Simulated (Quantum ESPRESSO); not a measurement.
# CuCl (Nantokite): band edges, effective masses and transport, part 3 of 4

How do electrons and holes move in CuCl (Nantokite)? Find the band edges, their curvature and the transport coefficients against doping.

Quantum ESPRESSO 7.5; DFT PBEsol, scalar-relativistic, plane waves, PseudoDojo norm-conserving pseudopotentials.

So far, gap on the ground-state mesh (eV): step 2 (a first look on a coarse mesh) 0.417; step 3 (ground state) 0.419.

The database entry behind the starting cell differs from later determinations by our own check (0.1 to 0.3 % short, probably kX units), so it need not match the best structure at ambient conditions.

In doubt: a PseudoDojo file used here is known to give poor structures and forces, which bears on pressures, cells, forces and phonons.

### 4. Band mesh and path

Transport needs the bands over the whole zone. They are solved at fixed density on 22×22×22 points, with empty bands.

Input file nscf.in:

```
&control
  verbosity = 'high'
   calculation = 'nscf'
   prefix = 'x'
   outdir = './tmp'
   pseudo_dir = './pseudo'
/
&system
  nbnd = 21
   ibrav = 0
   nat = 2
   ntyp = 2
   ecutwfc = 92.0
   occupations = 'fixed'
/
&electrons
  diago_full_acc = .true.
  diago_thr_init = 1.0d-9
   conv_thr = 1.0d-12
   mixing_beta = 0.7
   electron_maxstep = 100
/
ATOMIC_SPECIES
 Cu     63.5460  Cu.upf
 Cl     35.4500  Cl.upf
CELL_PARAMETERS angstrom
     0.000000000    2.702850000    2.702850000
     2.702850000    0.000000000    2.702850000
     2.702850000    2.702850000    0.000000000
ATOMIC_POSITIONS crystal
 Cu     0.000000000   0.000000000   0.000000000
 Cl     0.750000000   0.750000000   0.750000000
K_POINTS automatic
 22 22 22 0 0 0
```

Started as:

```bash
OMP_NUM_THREADS=1 mpirun -n 8 pw.x -nk 8 -in nscf.in > nscf.out
```

The program printed:

```text
[banner, memory and clock lines left out]
Program PWSCF v.7.5

     Atomic positions and unit cell read from directory:
     ./tmp/x.save/

     Message from routine setup:
     using ibrav=0 with symmetry is DISCOURAGED, use correct ibrav instead

     G-vector sticks info

     bravais-lattice index     =            0
     lattice parameter (alat)  =       7.2233  a.u.
     unit-cell volume          =     266.4971 (a.u.)^3
     number of atoms/cell      =            2
     number of atomic types    =            2
     number of electrons       =        26.00
     number of Kohn-Sham states=           21
     kinetic-energy cutoff     =      92.0000  Ry
     charge density cutoff     =     368.0000  Ry
     Exchange-correlation= PBESOL
                           (   1   4  10   8   0   0   0)

     celldm(1)=   7.223303  celldm(2)=   0.000000  celldm(3)=   0.000000
     celldm(4)=   0.000000  celldm(5)=   0.000000  celldm(6)=   0.000000

     crystal axes: (cart. coord. in units of alat)
               a(1) = (   0.000000   0.707107   0.707107 )
               a(2) = (   0.707107   0.000000   0.707107 )
               a(3) = (   0.707107   0.707107   0.000000 )

     reciprocal axes: (cart. coord. in units 2 pi/alat)
               b(1) = ( -0.707107  0.707107  0.707107 )
               b(2) = (  0.707107 -0.707107  0.707107 )
               b(3) = (  0.707107  0.707107 -0.707107 )

     PseudoPot. # 1 for Cu read from file:
     ./pseudo/Cu.upf
     Pseudo is Norm-conserving + core correction, Zval = 19.0
     Using radial grid of 1492 points,  6 beta functions with:
                l(1) =   0
                l(2) =   0
                l(3) =   1
                l(4) =   1
                l(5) =   2
                l(6) =   2

     PseudoPot. # 2 for Cl read from file:
     ./pseudo/Cl.upf
     Pseudo is Norm-conserving + core correction, Zval =  7.0
     Using radial grid of 1028 points,  6 beta functions with:
                l(1) =   0
                l(2) =   0
                l(3) =   1
                l(4) =   1
                l(5) =   2
                l(6) =   2

     atomic species   valence    mass     pseudopotential
     Cu               19.00    63.54600     Cu( 1.00)
     Cl                7.00    35.45000     Cl( 1.00)

     24 Sym. Ops. (no inversion) found

   Cartesian axes

     site n.     atom                  positions (alat units)
         1        Cu     tau(   1) = (   0.0000000   0.0000000   0.0000000  )
         2        Cl     tau(   2) = (   1.0606602   1.0606602   1.0606602  )

   Crystallographic axes

     site n.     atom                  positions (cryst. coord.)
         1        Cu     tau(   1) = (  0.0000000  0.0000000  0.0000000  )
         2        Cl     tau(   2) = (  0.7500000  0.7500000  0.7500000  )

     number of k points=   328
                       cart. coord. in units 2pi/alat
        k(    1) = (   0.0000000   0.0000000   0.0000000), wk =   0.0001878
        k(    2) = (   0.0321412   0.0321412  -0.0321412), wk =   0.0015026
        k(    3) = (   0.0642824   0.0642824  -0.0642824), wk =   0.0015026
        k(    4) = (   0.0964237   0.0964237  -0.0964237), wk =   0.0015026
        k(    5) = (   0.1285649   0.1285649  -0.1285649), wk =   0.0015026
        k(    6) = (   0.1607061   0.1607061  -0.1607061), wk =   0.0015026
        [...]

                       cryst. coord.
        k(    1) = (   0.0000000   0.0000000   0.0000000), wk =   0.0001878
        k(    2) = (   0.0000000   0.0000000   0.0454545), wk =   0.0015026
        k(    3) = (   0.0000000   0.0000000   0.0909091), wk =   0.0015026
        k(    4) = (   0.0000000   0.0000000   0.1363636), wk =   0.0015026
        k(    5) = (   0.0000000   0.0000000   0.1818182), wk =   0.0015026
        k(    6) = (  -0.0000000  -0.0000000   0.2272727), wk =   0.0015026
        [...]

     Dense  grid:    31879 G-vectors     FFT dimensions: (  45,  45,  45)

     Dynamical RAM for                 wfc:       1.27 MB

     Dynamical RAM for     wfc (w. buffer):       1.27 MB

     Dynamical RAM for           str. fact:       0.97 MB

     Dynamical RAM for           local pot:       0.00 MB

     Dynamical RAM for          nlocal pot:       2.18 MB

     Dynamical RAM for                qrad:       3.08 MB

     Dynamical RAM for          rho,v,vnew:       3.54 MB

     Dynamical RAM for           G-vectors:       2.07 MB

     Dynamical RAM for          h,s,v(r/c):       0.08 MB

     Dynamical RAM for          <psi|beta>:       0.01 MB

     Dynamical RAM for                 psi:       2.54 MB

     Dynamical RAM for                hpsi:       2.54 MB

     Dynamical RAM for      wfcinit/wfcrot:       2.56 MB

     The potential is recalculated from file :
     ./tmp/x.save/charge-density

     Starting wfcs are   14 randomized atomic wfcs +    7 random wfcs

     Band Structure Calculation
     Davidson diagonalization with overlap

     Computing kpt #:     1  of    41 on this pool

     Computing kpt #:     2  of    41 on this pool

     Computing kpt #:     3  of    41 on this pool

     Computing kpt #:     4  of    41 on this pool

     Computing kpt #:     5  of    41 on this pool

     Computing kpt #:     6  of    41 on this pool

     Computing kpt #:     7  of    41 on this pool

     Computing kpt #:     8  of    41 on this pool

     Computing kpt #:     9  of    41 on this pool

     Computing kpt #:    10  of    41 on this pool

     Computing kpt #:    11  of    41 on this pool

     Computing kpt #:    12  of    41 on this pool

     Computing kpt #:    13  of    41 on this pool

     Computing kpt #:    14  of    41 on this pool

     Computing kpt #:    15  of    41 on this pool

     Computing kpt #:    16  of    41 on this pool

[...]
Computing kpt #:    34  of    41 on this pool

     Computing kpt #:    35  of    41 on this pool

     Computing kpt #:    36  of    41 on this pool

     Computing kpt #:    37  of    41 on this pool

     Computing kpt #:    38  of    41 on this pool

     Computing kpt #:    39  of    41 on this pool

     Computing kpt #:    40  of    41 on this pool

     Computing kpt #:    41  of    41 on this pool

     ethr =  1.00E-09,  avg # of iterations = 28.6

     End of band structure calculation

          k = 0.0000 0.0000 0.0000 (  3943 PWs)   bands (ev):

  -103.3365 -60.9281 -60.9281 -60.9281  -9.5296   2.5304   2.5304   2.5304
     5.9422   5.9422   7.4681   7.4681   7.4681   7.8875  14.0419  14.0419
    14.0419  18.8661  18.8661  20.0197  21.8923

          k = 0.0321 0.0321-0.0321 (  3927 PWs)   bands (ev):

  -103.3365 -60.9281 -60.9281 -60.9281  -9.5210   2.4855   2.5311   2.5311
     5.9406   5.9406   7.3717   7.4578   7.4578   8.0273  13.9849  14.0715
    14.0715  18.7711  18.7711  20.1433  21.7198

          k = 0.0643 0.0643-0.0643 (  3915 PWs)   bands (ev):

  -103.3365 -60.9282 -60.9281 -60.9281  -9.4956   2.3585   2.5330   2.5330
     5.9366   5.9366   7.2053   7.4277   7.4277   8.3155  13.8373  14.1549
    14.1549  18.5499  18.5499  20.4206  21.4330

          k = 0.0964 0.0964-0.0964 (  3933 PWs)   bands (ev):

  -103.3365 -60.9282 -60.9281 -60.9281  -9.4551   2.1689   2.5358   2.5358
     5.9319   5.9319   7.0325   7.3799   7.3799   8.6656  13.6526  14.2752
    14.2752  18.3144  18.3144  20.4213  21.5993

     [... levels at further points cut ...]
          k =-0.7071 0.3214-0.0000 (  3984 PWs)   bands (ev):

  -103.3365 -60.9285 -60.9284 -60.9283  -8.9168   1.3558   1.7218   2.3216
     5.7434   5.8500   6.1184   6.3226   6.6553  12.3381  12.6210  14.8455
    15.1253  18.7029  20.6606  20.9616  21.2790

     highest occupied, lowest unoccupied level (ev):     7.4681    7.8875

     XML data file, pseudopotentials, collected wavefunctions
```

The job ended after 38 s (8 MPI ranks of Arm Neoverse V1, shared host; peak memory 0.08 GiB).

This step gave:

```
gap on the band mesh : 0.4194 eV
```

### 5. Curvature at the band edges

Central differences along 13 directions give the curvature at each extremum. Two step lengths are used, which the caption names.

bands.in, as its differences from nscf.in of step 4:

```diff
@@ -2,3 +2,3 @@
   verbosity = 'high'
-   calculation = 'nscf'
+   calculation = 'bands'
    prefix = 'x'
@@ -32,3 +32,12 @@
  Cl     0.750000000   0.750000000   0.750000000
-K_POINTS automatic
- 22 22 22 0 0 0
+K_POINTS crystal
+ 106
+   0.000000000  0.000000000  0.000000000 1
+   0.000000000  0.003441376  0.003441376 1
+   0.003441376  0.000000000  0.003441376 1
+   0.003441376  0.003441376  0.000000000 1
+   0.002433420  0.002433420  0.004866840 1
+  -0.002433420  0.002433420  0.000000000 1
+   0.002433420  0.004866840  0.002433420 1
+  -0.002433420  0.000000000  0.002433420 1
+      [... 98 more points cut here ...]
```

Started as:

```bash
OMP_NUM_THREADS=1 mpirun -n 8 pw.x -nk 8 -in bands.in > bands.out
```

The program printed:

```text
[banner, memory and clock lines left out]
Program PWSCF v.7.5

     Atomic positions and unit cell read from directory:
     ./tmp/x.save/

     Message from routine setup:
     using ibrav=0 with symmetry is DISCOURAGED, use correct ibrav instead

     G-vector sticks info

     bravais-lattice index     =            0
     lattice parameter (alat)  =       7.2233  a.u.
     unit-cell volume          =     266.4971 (a.u.)^3
     number of atoms/cell      =            2
     number of atomic types    =            2
     number of electrons       =        26.00
     number of Kohn-Sham states=           21
     kinetic-energy cutoff     =      92.0000  Ry
     charge density cutoff     =     368.0000  Ry
     Exchange-correlation= PBESOL
                           (   1   4  10   8   0   0   0)

     celldm(1)=   7.223303  celldm(2)=   0.000000  celldm(3)=   0.000000
     celldm(4)=   0.000000  celldm(5)=   0.000000  celldm(6)=   0.000000

     crystal axes: (cart. coord. in units of alat)
               a(1) = (   0.000000   0.707107   0.707107 )
               a(2) = (   0.707107   0.000000   0.707107 )
               a(3) = (   0.707107   0.707107   0.000000 )

     reciprocal axes: (cart. coord. in units 2 pi/alat)
               b(1) = ( -0.707107  0.707107  0.707107 )
               b(2) = (  0.707107 -0.707107  0.707107 )
               b(3) = (  0.707107  0.707107 -0.707107 )

     PseudoPot. # 1 for Cu read from file:
     ./pseudo/Cu.upf
     Pseudo is Norm-conserving + core correction, Zval = 19.0
     Using radial grid of 1492 points,  6 beta functions with:
                l(1) =   0
                l(2) =   0
                l(3) =   1
                l(4) =   1
                l(5) =   2
                l(6) =   2

     PseudoPot. # 2 for Cl read from file:
     ./pseudo/Cl.upf
     Pseudo is Norm-conserving + core correction, Zval =  7.0
     Using radial grid of 1028 points,  6 beta functions with:
                l(1) =   0
                l(2) =   0
                l(3) =   1
                l(4) =   1
                l(5) =   2
                l(6) =   2

     atomic species   valence    mass     pseudopotential
     Cu               19.00    63.54600     Cu( 1.00)
     Cl                7.00    35.45000     Cl( 1.00)

     24 Sym. Ops. (no inversion) found

   Cartesian axes

     site n.     atom                  positions (alat units)
         1        Cu     tau(   1) = (   0.0000000   0.0000000   0.0000000  )
         2        Cl     tau(   2) = (   1.0606602   1.0606602   1.0606602  )

   Crystallographic axes

     site n.     atom                  positions (cryst. coord.)
         1        Cu     tau(   1) = (  0.0000000  0.0000000  0.0000000  )
         2        Cl     tau(   2) = (  0.7500000  0.7500000  0.7500000  )

     number of k points=   106
                       cart. coord. in units 2pi/alat
        k(    1) = (   0.0000000   0.0000000   0.0000000), wk =   0.0188679
        k(    2) = (   0.0048668  -0.0000000   0.0000000), wk =   0.0188679
        k(    3) = (  -0.0000000   0.0048668   0.0000000), wk =   0.0188679
        k(    4) = (   0.0000000  -0.0000000   0.0048668), wk =   0.0188679
        k(    5) = (   0.0034414   0.0034414  -0.0000000), wk =   0.0188679
        k(    6) = (   0.0034414  -0.0034414  -0.0000000), wk =   0.0188679
        [...]

                       cryst. coord.
        k(    1) = (   0.0000000   0.0000000   0.0000000), wk =   0.0188679
        k(    2) = (  -0.0000000   0.0034414   0.0034414), wk =   0.0188679
        k(    3) = (   0.0034414  -0.0000000   0.0034414), wk =   0.0188679
        k(    4) = (   0.0034414   0.0034414  -0.0000000), wk =   0.0188679
        k(    5) = (   0.0024334   0.0024334   0.0048668), wk =   0.0188679
        k(    6) = (  -0.0024334   0.0024334  -0.0000000), wk =   0.0188679
        [...]

     Dense  grid:    31879 G-vectors     FFT dimensions: (  45,  45,  45)

     Dynamical RAM for                 wfc:       1.27 MB

     Dynamical RAM for     wfc (w. buffer):       1.27 MB

     Dynamical RAM for           str. fact:       0.97 MB

     Dynamical RAM for           local pot:       0.00 MB

     Dynamical RAM for          nlocal pot:       2.18 MB

     Dynamical RAM for                qrad:       3.08 MB

     Dynamical RAM for          rho,v,vnew:       3.54 MB

     Dynamical RAM for           G-vectors:       2.07 MB

     Dynamical RAM for          h,s,v(r/c):       0.08 MB

     Dynamical RAM for          <psi|beta>:       0.01 MB

     Dynamical RAM for                 psi:       2.54 MB

     Dynamical RAM for                hpsi:       2.54 MB

     Dynamical RAM for      wfcinit/wfcrot:       2.56 MB

     The potential is recalculated from file :
     ./tmp/x.save/charge-density

     Starting wfcs are   14 randomized atomic wfcs +    7 random wfcs

     Band Structure Calculation
     Davidson diagonalization with overlap

     Computing kpt #:     1  of    14 on this pool

     Computing kpt #:     2  of    14 on this pool

     Computing kpt #:     3  of    14 on this pool

     Computing kpt #:     4  of    14 on this pool

     Computing kpt #:     5  of    14 on this pool

     Computing kpt #:     6  of    14 on this pool

     Computing kpt #:     7  of    14 on this pool

     Computing kpt #:     8  of    14 on this pool

     Computing kpt #:     9  of    14 on this pool

     Computing kpt #:    10  of    14 on this pool

     Computing kpt #:    11  of    14 on this pool

     Computing kpt #:    12  of    14 on this pool

     Computing kpt #:    13  of    14 on this pool

     Computing kpt #:    14  of    14 on this pool

     ethr =  1.00E-09,  avg # of iterations = 36.2

     End of band structure calculation

          k = 0.0000 0.0000 0.0000 (  3943 PWs)   bands (ev):

  -103.3365 -60.9281 -60.9281 -60.9281  -9.5296   2.5304   2.5304   2.5304
     5.9422   5.9422   7.4681   7.4681   7.4681   7.8875  14.0419  14.0419
    14.0419  18.8661  18.8661  20.0197  21.8923

          k = 0.0049-0.0000 0.0000 (  3939 PWs)   bands (ev):

  -103.3365 -60.9281 -60.9281 -60.9281  -9.5296   2.5301   2.5304   2.5304
     5.9421   5.9422   7.4673   7.4679   7.4679   7.8888  14.0412  14.0422
    14.0422  18.8644  18.8661  20.0207  21.8927

          k =-0.0000 0.0049 0.0000 (  3939 PWs)   bands (ev):

  -103.3365 -60.9281 -60.9281 -60.9281  -9.5296   2.5301   2.5304   2.5304
     5.9421   5.9422   7.4673   7.4679   7.4679   7.8888  14.0412  14.0422
    14.0422  18.8644  18.8661  20.0207  21.8928

          k = 0.0000-0.0000 0.0049 (  3939 PWs)   bands (ev):

  -103.3365 -60.9281 -60.9281 -60.9281  -9.5296   2.5301   2.5304   2.5304
     5.9421   5.9422   7.4673   7.4679   7.4679   7.8888  14.0412  14.0422
    14.0422  18.8644  18.8661  20.0207  21.8927

     [... levels at further points cut ...]
          k = 0.0105-0.0105-0.0105 (  3903 PWs)   bands (ev):

  -103.3365 -60.9281 -60.9281 -60.9281  -9.5287   2.5255   2.5305   2.5305
     5.9420   5.9420   7.4550   7.4670   7.4670   7.9053  14.0355  14.0451
    14.0451  18.8552  18.8552  20.0335  21.8714

     XML data file, pseudopotentials, collected wavefunctions
```

Wall time 13 s (8 MPI ranks); peak memory 0.09 GiB.

Numbers from this step:

```yaml
gap: 0.4194 eV
least_direct_gap_at_the_extrema: 0.4194 eV
```

Principal masses from central differences at 0.008 and 0.03 1/Å; none where several bands meet, where no mass tensor could be fitted or where the gap at the point is too small for a parabola; 0.04 and 0.08 1/Å away from Γ, extrapolated to zero step, since the plane-wave count jumps with k. Band extrema:

```
      band  point  k1  k2  k3  valleys in the zone  degeneracy  E - E_VBM (eV)  direct gap there (eV)  m1 (m_e)  m2 (m_e)  m3 (m_e)  DOS mass of one valley (m_e)  conductivity mass (m_e)  non-parabolicity (1/eV)
conduction      Γ   0   0   0                    1           1          0.4194                 0.4194     0.187     0.187     0.187                         0.187                    0.187                        -
   valence      Γ   0   0   0                    1           3               0                 0.4194         -         -         -                             -                        -                        -
```

Cartesian directions of the cell. Directional masses, by row:

```
      band  point  branch from the edge  offset from the edge (eV)  m along 100 (m_e)  m along 010 (m_e)  m along 001 (m_e)  m along 110 (m_e)  m along 101 (m_e)  m along 011 (m_e)  m along 111 (m_e)
conduction      Γ                     1                          0              0.187              0.187              0.187              0.187              0.187              0.187              0.187
   valence      Γ                     1                          0               1.51               1.51               1.51               6.41               6.41               6.41               3.08
   valence      Γ                     2                          0               1.51               1.51               1.51               1.51               1.51               1.51               3.08
   valence      Γ                     3                          0              0.304              0.304              0.304              0.263              0.263              0.263              0.252
```

Band alignment, in eV, zero at the valence-band maximum:

```
              energy (eV)
conduction Γ         0.42
   valence Γ         0.00
   valence Γ         0.00
   valence Γ         0.00
```

The refined gap is 0.419 eV, within a few meV of the value on the ground-state mesh. The valence top is threefold here, which spin–orbit coupling would split.

(Continued in part 4 of 4.)

[Launcher and loader lines and one remark on files are left out of these logs.]

[Logs are printed without paths, hosts, clocks, repeated set-up lines and the standing remarks that a program may print on its own settings, such as how far it seeks lower states.]

[Hosts, paths, dates, database ids (printed as entryN), source tags and the programs' standing remarks are cut or masked in the printed files.]
